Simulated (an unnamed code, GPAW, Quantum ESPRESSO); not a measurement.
# Bands by layer and vacuum level of monolayer T-CdCl2, part 5 of 8

Wanted: the bands by layer, the work function or ionisation potential, and valence spectra of monolayer T-CdCl2. Spin–orbit coupling is left out of the bands unless a step names it.

unnamed code, Quantum ESPRESSO 7.5 and GPAW 26.7.0; DFT, LDA, plane-wave PAW, default files, scalar-relativistic (the session's first sound run).

So far. Step 2 (The crystal that the slab is cut from): At this lattice the functional leaves a pressure of -3.4 GPa, which narrows the bands against the functional's own equilibrium. Step 4 (Bands by layer): The largest force component on a free atom is 0.082 eV/Å. The relaxation held a dispersion term that this run leaves out, so the two needn't agree; the term doesn't enter the levels.

### Step 8. Quantum ESPRESSO: bands

Level of this step: DFT, LDA, plane waves, ultrasoft GBRV pseudopotentials, scalar-relativistic (Quantum ESPRESSO).

The bands are solved at chosen points on the fixed potential, and their plane-wave coefficients give each state's share by layer.

Input file bands.in:

```
&control
  calculation = 'bands'
  prefix = 'pes'
  outdir = './tmp'
  pseudo_dir = './pp'
  verbosity = 'high'
/
&system
  ibrav = 0
  nat = 3
  ntyp = 2
  ecutwfc = 40.0
  ecutrho = 200.0
  occupations = 'smearing'
  nbnd = 21
  smearing = 'fd'
  degauss = 0.00147
/
&electrons
  conv_thr = 1.8e-08
  mixing_beta = 0.3
  electron_maxstep = 120
  mixing_mode = 'local-TF'
  diago_full_acc = .true.
/
ATOMIC_SPECIES
Cl 35.4500 cl_lda_v1.4.uspp.F.UPF
Cd 112.4140 cd_lda_v1.uspp.F.UPF
CELL_PARAMETERS angstrom
 3.857618333 0.000000000 0.000000000
 1.916180433 3.348375006 0.000000000
 0.000000000 0.000000000 17.873966844
ATOMIC_POSITIONS crystal
Cl 0.931123543 0.973953247 0.575526100
Cd 0.597230627 0.640693977 0.500000000
Cl 0.263337711 0.307434706 0.424473900
K_POINTS crystal
46
 0.50000000 0.00000000 0.00000000 1
 0.45833333 0.00000000 0.00000000 1
 0.41666667 0.00000000 0.00000000 1
 0.37500000 0.00000000 0.00000000 1
 0.33333333 0.00000000 0.00000000 1
 0.29166667 0.00000000 0.00000000 1
 ! [... 38 more points ...]
 0.04545455 -0.04545455 0.00000000 1
 0.02272727 -0.02272727 0.00000000 1
```

Started as:

```sh
> OMP_NUM_THREADS=1 mpirun -n 4 pw.x -nk 4 -in bands.in > bands.out
```

The log of the run:

```text
[banner, memory and clock lines left out]
Program PWSCF v.7.5 starts

          URL

     Atomic positions and unit cell read from directory:
     ./tmp/pes.save/

     G-vector sticks info

     bravais-lattice index     =            0
     lattice parameter (alat)  =       7.2898  a.u.
     unit-cell volume          =    1558.0124 (a.u.)^3
     number of atoms/cell      =            3
     number of atomic types    =            2
     number of electrons       =        26.00
     number of Kohn-Sham states=           21
     kinetic-energy cutoff     =      40.0000  Ry
     charge density cutoff     =     200.0000  Ry
     Exchange-correlation= SLA  PZ   NOGX NOGC
                           (   1   1   0   0   0   0   0)

     celldm(1)=   7.289842  celldm(2)=   0.000000  celldm(3)=   0.000000
     celldm(4)=   0.000000  celldm(5)=   0.000000  celldm(6)=   0.000000

     crystal axes: (cart. coord. in units of alat)
               a(1) = (   1.000000   0.000000   0.000000 )
               a(2) = (   0.496726   0.867990   0.000000 )
               a(3) = (   0.000000   0.000000   4.633420 )

     reciprocal axes: (cart. coord. in units 2 pi/alat)
               b(1) = (  1.000000 -0.572272  0.000000 )
               b(2) = (  0.000000  1.152087  0.000000 )
               b(3) = (  0.000000  0.000000  0.215823 )

     PseudoPot. # 1 for Cl read from file:
     ./pp/cl_lda_v1.4.uspp.F.UPF
     Pseudo is Ultrasoft + core correction, Zval =  7.0
     Generated by new atomic code, or converted to UPF format
     Using radial grid of  909 points,  6 beta functions with:
                l(1) =   0
                l(2) =   0
                l(3) =   1
                l(4) =   1
                l(5) =   2
                l(6) =   2
     Q(r) pseudized with  8 coefficients,  rinner =    1.300   1.300   1.300
                                                       1.300   1.300

     PseudoPot. # 2 for Cd read from file:
     ./pp/cd_lda_v1.uspp.F.UPF
     Pseudo is Ultrasoft + core correction, Zval = 12.0
     Generated by new atomic code, or converted to UPF format
     Using radial grid of  889 points,  6 beta functions with:
                l(1) =   0
                l(2) =   0
                l(3) =   1
                l(4) =   1
                l(5) =   2
                l(6) =   2
     Q(r) pseudized with  6 coefficients,  rinner =    1.000   1.000   1.000
                                                       1.000   1.000

     atomic species   valence    mass     pseudopotential
     Cl                7.00    35.45000     Cl( 1.00)
     Cd               12.00   112.41400     Cd( 1.00)

     No symmetry found

                                    s                        frac. trans.

      isym =  1     identity

 cryst.   s( 1) = (     1          0          0      )
                  (     0          1          0      )
                  (     0          0          1      )

 cart.    s( 1) = (  1.0000000  0.0000000  0.0000000 )
                  (  0.0000000  1.0000000  0.0000000 )
                  (  0.0000000  0.0000000  1.0000000 )

   Cartesian axes

     site n.     atom                  positions (alat units)
         1        Cl     tau(   1) = (   1.4149117   0.8453819   2.6666543  )
         2        Cd     tau(   2) = (   0.9154802   0.5561161   2.3167101  )
         3        Cl     tau(   3) = (   0.4160486   0.2668503   1.9667660  )

   Crystallographic axes

     site n.     atom                  positions (cryst. coord.)
         1        Cl     tau(   1) = (  0.9311235  0.9739532  0.5755261  )
         2        Cd     tau(   2) = (  0.5972306  0.6406940  0.5000000  )
         3        Cl     tau(   3) = (  0.2633377  0.3074347  0.4244739  )

     number of k points=    46  Fermi-Dirac smearing, width (Ry)=  0.0015
                       cart. coord. in units 2pi/alat
        k(    1) = (   0.5000000  -0.2861359   0.0000000), wk =   0.0434783
        k(    2) = (   0.4583333  -0.2622912   0.0000000), wk =   0.0434783
        k(    3) = (   0.4166667  -0.2384466   0.0000000), wk =   0.0434783
        k(    4) = (   0.3750000  -0.2146019   0.0000000), wk =   0.0434783
        k(    5) = (   0.3333333  -0.1907572   0.0000000), wk =   0.0434783
        k(    6) = (   0.2916667  -0.1669126   0.0000000), wk =   0.0434783
        k(    7) = (   0.2500000  -0.1430679   0.0000000), wk =   0.0434783
        k(    8) = (   0.2083333  -0.1192233   0.0000000), wk =   0.0434783
        k(    9) = (   0.1666667  -0.0953786   0.0000000), wk =   0.0434783
        k(   10) = (   0.1250000  -0.0715340   0.0000000), wk =   0.0434783
        k(   11) = (   0.0833333  -0.0476893   0.0000000), wk =   0.0434783
        k(   12) = (   0.0416667  -0.0238447   0.0000000), wk =   0.0434783
        k(   13) = (   0.0000000   0.0000000   0.0000000), wk =   0.0434783
        k(   14) = (   0.0416667   0.0241590   0.0000000), wk =   0.0434783
        k(   15) = (   0.0833333   0.0483179   0.0000000), wk =   0.0434783
        k(   16) = (   0.1250000   0.0724769   0.0000000), wk =   0.0434783
[...]
cryst. coord.
[...]
k(   39) = (   0.1818182  -0.1818182   0.0000000), wk =   0.0434783
        k(   40) = (   0.1590909  -0.1590909   0.0000000), wk =   0.0434783
        k(   41) = (   0.1363636  -0.1363636   0.0000000), wk =   0.0434783
        k(   42) = (   0.1136364  -0.1136364   0.0000000), wk =   0.0434783
        k(   43) = (   0.0909091  -0.0909091   0.0000000), wk =   0.0434783
        k(   44) = (   0.0681818  -0.0681818   0.0000000), wk =   0.0434783
        k(   45) = (   0.0454546  -0.0454546   0.0000000), wk =   0.0434783
        k(   46) = (   0.0227273  -0.0227273   0.0000000), wk =   0.0434783

     Dense  grid:    74577 G-vectors     FFT dimensions: (  36,  36, 160)

     Smooth grid:    53277 G-vectors     FFT dimensions: (  30,  30, 135)

     The potential is recalculated from file :
     ./tmp/pes.save/charge-density

     negative rho (up, down):  4.839E-02 0.000E+00
     Starting wfcs are   17 randomized atomic wfcs +    4 random wfcs

     Band Structure Calculation
     Davidson diagonalization with overlap

     Computing kpt #:     1  of    12 on this pool

     Computing kpt #:     2  of    12 on this pool

     Computing kpt #:     3  of    12 on this pool

     Computing kpt #:     4  of    12 on this pool

     Computing kpt #:     5  of    12 on this pool

     Computing kpt #:     6  of    12 on this pool

     Computing kpt #:     7  of    12 on this pool

     Computing kpt #:     8  of    12 on this pool

     Computing kpt #:     9  of    12 on this pool

     Computing kpt #:    10  of    12 on this pool

     Computing kpt #:    11  of    12 on this pool

     Computing kpt #:    12  of    12 on this pool

     ethr =  6.92E-11,  avg # of iterations = 58.5

     End of band structure calculation

          k = 0.5000-0.2861 0.0000 (  6648 PWs)   bands (ev):

   -17.6625 -17.6622 -10.9598 -10.8913 -10.5704 -10.4484 -10.3692  -8.0694
    -7.3814  -6.2745  -5.8346  -4.7106  -4.6023   0.2165   2.3550   4.6877
     5.0430   5.3007   5.5982   5.7380   6.1922

          k = 0.4583-0.2623 0.0000 (  6642 PWs)   bands (ev):

   -17.7010 -17.6330 -10.9600 -10.8870 -10.5733 -10.4538 -10.3858  -8.0538
    -7.3434  -6.2577  -5.8281  -4.7182  -4.6029   0.2317   2.3554   4.6655
     5.0076   5.3025   5.4279   5.6975   6.1723

          k = 0.4167-0.2384 0.0000 (  6637 PWs)   bands (ev):

   -17.7499 -17.6113 -10.9608 -10.8756 -10.5817 -10.4691 -10.4319  -8.0074
    -7.2340  -6.2083  -5.8075  -4.7405  -4.6044   0.2743   2.3527   4.5947
     4.8194   5.2870   5.3072   5.4718   5.8444

          k = 0.3750-0.2146 0.0000 (  6640 PWs)   bands (ev):

   -17.8085 -17.5953 -10.9635 -10.8619 -10.5945 -10.4977 -10.4911  -7.9314
    -7.0654  -6.1299  -5.7693  -4.7767  -4.6066   0.3335   2.3377   4.4510
     4.5168   5.1261   5.2953   5.3089   5.5539

          k = 0.3333-0.1908 0.0000 (  6659 PWs)   bands (ev):

   -17.8749 -17.5833 -10.9695 -10.8542 -10.6090 -10.5697 -10.5161  -7.8298
    -6.8539  -6.0281  -5.7078  -4.8248  -4.6094   0.3878   2.3055   4.1384
     4.3073   4.7656   5.2718   5.3065   5.3440

          k = 0.2917-0.1669 0.0000 (  6661 PWs)   bands (ev):

   -17.9458 -17.5742 -10.9804 -10.8634 -10.6359 -10.6195 -10.5393  -7.7098
    -6.6166  -5.9097  -5.6154  -4.8821  -4.6121   0.4026   2.2668   3.7963
     4.0901   4.4066   5.1046   5.2037   5.3865

          k = 0.2500-0.1431 0.0000 (  6665 PWs)   bands (ev):

   -18.0174 -17.5671 -10.9969 -10.8960 -10.6880 -10.6217 -10.5574  -7.5823
    -6.3693  -5.7828  -5.4855  -4.9449  -4.6143   0.3390   2.2390   3.4619
     3.8626   4.0930   4.9227   5.0827   5.4006

          k = 0.2083-0.1192 0.0000 (  6659 PWs)   bands (ev):

   -18.0858 -17.5615 -11.0179 -10.9444 -10.7290 -10.6149 -10.5689  -7.4604
    -6.1237  -5.6561  -5.3182  -5.0085  -4.6153   0.1819   2.1912   3.1938
     3.6519   3.8509   4.7520   4.9174   5.3392

          k = 0.1667-0.0954 0.0000 (  6666 PWs)   bands (ev):

[...]
3.4747   3.6995   4.5957   4.7305   5.2406

          k = 0.1250-0.0715 0.0000 (  6680 PWs)   bands (ev):

[...]
3.3370   3.6791   4.4622   4.5511   5.1466

          k = 0.0833-0.0477 0.0000 (  6701 PWs)   bands (ev):

[...]
3.2387   3.7914   4.3564   4.4064   5.0741

          k = 0.0417-0.0238 0.0000 (  6691 PWs)   bands (ev):

[...]
3.1795   3.9346   4.2782   4.3175   5.0295

          k = 0.0000 0.0000 0.0000 (  6681 PWs)   bands (ev):

[...]
3.1597   4.0008   4.2443   4.2884   5.0147

          k = 0.0417 0.0242 0.0000 (  6699 PWs)   bands (ev):

[...]
3.1797   3.9410   4.2776   4.3101   5.0295

          k = 0.0833 0.0483 0.0000 (  6711 PWs)   bands (ev):

[...]
3.2395   3.8025   4.3704   4.3755   5.0744

          k = 0.1250 0.0725 0.0000 (  6677 PWs)   bands (ev):

[...]
3.3387   3.6891   4.4702   4.5221   5.1478

          k = 0.1667 0.0966 0.0000 (  6659 PWs)   bands (ev):

[...]
k = 0.2083 0.1208 0.0000 (  6659 PWs)   bands (ev):

[...]
k = 0.2500 0.1450 0.0000 (  6667 PWs)   bands (ev):

[...]
k = 0.2917 0.1691 0.0000 (  6655 PWs)   bands (ev):

[...]
k = 0.3333 0.1933 0.0000 (  6657 PWs)   bands (ev):

[...]
k = 0.3750 0.2174 0.0000 (  6644 PWs)   bands (ev):

[...]
k = 0.4167 0.2416 0.0000 (  6652 PWs)   bands (ev):

[...]
k = 0.4583 0.2657 0.0000 (  6646 PWs)   bands (ev):

[...]
k = 0.5000 0.2899 0.0000 (  6648 PWs)   bands (ev):

[...]
k = 0.4773-0.8230 0.0000 (  6658 PWs)   bands (ev):

[...]
k = 0.4545-0.7838 0.0000 (  6638 PWs)   bands (ev):

[...]
k = 0.4318-0.7446 0.0000 (  6642 PWs)   bands (ev):

[...]
k = 0.4091-0.7054 0.0000 (  6642 PWs)   bands (ev):

[...]
k = 0.1818-0.3135 0.0000 (  6665 PWs)   bands (ev):

[...]
4.2868   4.4083   5.1579   5.1771   5.3832

          k = 0.1591-0.2743 0.0000 (  6667 PWs)   bands (ev):

[...]
4.0231   4.1579   5.0071   5.0662   5.4950

          k = 0.1364-0.2351 0.0000 (  6669 PWs)   bands (ev):

[...]
3.7903   3.9331   4.8521   4.9506   5.5896

          k = 0.1136-0.1959 0.0000 (  6663 PWs)   bands (ev):

[...]
3.5959   3.7556   4.6993   4.8269   5.4325

          k = 0.0909-0.1568 0.0000 (  6679 PWs)   bands (ev):

   -18.1601 -17.5564 -11.0468 -11.0045 -10.7716 -10.5995 -10.5754  -7.3349
    -5.7577  -5.6501  -5.0952  -4.9470  -4.6829  -0.0944   2.0232   3.0471
     3.4390   3.6567   4.5589   4.6821   5.2592

          k = 0.0682-0.1176 0.0000 (  6697 PWs)   bands (ev):

   -18.2062 -17.5536 -11.0673 -11.0451 -10.7963 -10.5898 -10.5754  -7.2630
    -5.5990  -5.4802  -5.1252  -4.8536  -4.6396  -0.3320   1.7331   3.0788
     3.3172   3.6792   4.4390   4.5300   5.1419

          k = 0.0455-0.0784 0.0000 (  6703 PWs)   bands (ev):

   -18.2407 -17.5517 -11.0836 -11.0752 -10.8155 -10.5816 -10.5741  -7.2132
    -5.4538  -5.3697  -5.1639  -4.7370  -4.6136  -0.5358   1.4926   3.0600
     3.2300   3.8031   4.3438   4.4011   5.0688

          k = 0.0227-0.0392 0.0000 (  6689 PWs)   bands (ev):

   -18.2619 -17.5505 -11.0946 -11.0932 -10.8276 -10.5762 -10.5728  -7.1843
    -5.3481  -5.3124  -5.1891  -4.6451  -4.6032  -0.6741   1.3323   3.0316
     3.1773   3.9388   4.2748   4.3172   5.0279

     XML data file, pseudopotentials, collected wavefunctions

```

A(k,E), total over k along the path and E. Zero: valence-band maximum.

Ten even steps from '0' (0.0 eV⁻¹) to '9' (4.4 eV⁻¹), each cell a mean:
```
001200000001210002331233320000
432132000043133432000000013100
000002312400000000000000000231
000000022000000000000000000012
000000000000000000000000000000
000000000000000000000000000000
000000000000000000000000000000
000000000000000000000000000000
000000000000000000000000000000
000000000000000000000000000000
665444576433456654321222212368
333457655775433334666656689965
012466999865411000000002432799
565432000044555554310242156100
210310000002212343455435830000
023001243200131001357653000134
310232100233212332000000144210
443100000000144443344433300000
000000000000000000000000000000
000000000000000000000000000000
000000000000000000000000000000
100000000000000110000000000000
```
Columns: k along the path (Å⁻¹) from 0 to 3.50 (not evenly spaced); rows upwards: E (eV) from -5.65 to 5.42.

Peaks of A(k,E) at the labelled points: for each region the eleven nearest the zero at most, each over 6 % of that point's highest, and the highest may be left out; weight and spread sum the levels within three half widths or 0.3 eV, so near peaks share levels. Peaks of the spectral function, the first 40 of 74 rows:

```csv
point,weight on,E (eV),A (1/eV),weight near the peak,rms spread of levels (eV)
S,total,-3.47,6.417,1,0
S,total,-2.79,6.264,1,0
S,total,-1.67,6.418,1,0
S,total,-1.23,6.416,1,0
S,total,-0.11,7.526,2,0.054
S,total,-0.01,7.511,2,0.054
S,total,4.81,6.282,1,0
S,top,-3.47,1.816,0.283,0
S,top,-2.79,2.112,0.338,0
S,top,-1.67,2.262,0.353,0
S,top,-1.23,2.14,0.333,0
S,top,-0.11,2.396,0.712,0.054
S,top,-0.01,2.939,0.712,0.054
S,top,4.81,1.626,0.259,0
S,middle,-3.47,1.646,0.257,0
S,middle,-2.79,1.045,0.166,0
S,middle,-1.67,0.82,0.127,0
S,middle,-1.23,1.083,0.169,0
S,middle,-0.11,1.256,0.249,0.047
S,middle,4.81,2.019,0.322,0
Γ,total,-2.57,6.311,1,0
Γ,total,-0.71,13.38,3,0.05
Γ,total,-0.61,8.98,3,0.05
Γ,total,-0.01,12.67,2,0.005
Γ,total,3.87,6.275,1,0
Γ,top,-2.57,1.756,0.278,0
Γ,top,-0.71,5.165,1.092,0.048
Γ,top,-0.01,4.993,0.789,0.005
Γ,top,3.87,1.618,0.258,0
Γ,middle,-2.57,1.675,0.266,0
Γ,middle,-0.69,1.028,0.303,0.052
Γ,middle,-0.61,1.227,0.303,0.052
Γ,middle,-0.01,1.125,0.177,0.005
Γ,middle,3.87,1.622,0.259,0
N,total,-3.45,6.35,1,0
N,total,-2.79,6.346,1,0
N,total,-1.69,6.334,1,0
N,total,-1.23,6.247,1,0
N,total,-0.11,7.75,2,0.049
N,total,-0.03,7.565,2,0.049
```

Levels are drawn here with a half width of 0.05 eV, so heights of A(k,E) don't compare between steps with other widths.

(Part 5 of 8 ends here.)

[Logs are printed without paths, hosts, clocks, repeated set-up lines and the standing remarks that a program may print on its own settings, such as how far it seeks lower states.]

[Hosts, paths, dates, database ids (printed as entryN), source tags and the programs' standing remarks are cut or masked in the printed files.]

[Maps of the electrostatic potential energy from the unnamed code leave out the sawtooth potential of an applied field or a dipole correction, so their vacuum need not be flat; work functions include it.]
